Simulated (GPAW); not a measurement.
Records of electronic-structure calculations.

```
! title: Quasiparticle gap of SnS2 (Berndtite-2T) in GPAW
! method: DFT, PBE, plane waves, PAW (and 1 further level or step)
! program: GPAW 26.7.0
! settings of one run: cutoff 450 eV, GPAW PAW setups 1.2.1 data release, 6×6×4 k-mesh, nbands 162
! cost: 3 runs, 2 min in all on 8 MPI ranks of Intel Xeon Platinum 8488C (Sapphire Rapids), shared host (the runs of this entry)
! notes: The database entry behind the starting cell differs from later determinations by our own check (c about 0.5 % short). The cell and positions come from the Crystallography Open Database and are kept as given unless a step says otherwise. Limits: no spin-orbit coupling. Bands and cutoff are finite, so the gap is not at the basis limit. The miss can reach some tenths of an eV and take either sign; the mesh is an error of its own.
! PBE gap: 1.48 eV, indirect
! G0W0 gap on the mesh: 2.42 eV
! GW settings: 6×6×4 mesh, 152 bands, screening to 100 eV, Godby-Needs plasmon pole
! known limits: not at the basis limit; no spin-orbit coupling
CELL_PARAMETERS angstrom
3.63900 0.00000 0.00000
-1.81950 3.15147 0.00000
0.00000 0.00000 5.86800
ATOMIC_POSITIONS crystal
Sn 0.00000 0.00000 0.00000
S 0.33333 0.66667 0.25000
S 0.66667 0.33333 0.75000
```

[Paths, hosts, dates, memory and timing lines, banners, echoed tables and standing remarks are left out of the program output.]

[Logs are printed without paths, hosts, clocks, repeated set-up lines and the standing remarks that a program may print on its own settings, such as how far it seeks lower states.]

[Runs of the session that timed out or met a known fault of the program may be left out.]

[Hosts, paths, dates, database ids (printed as entryN), source tags and the programs' standing remarks are cut or masked in the printed files.]
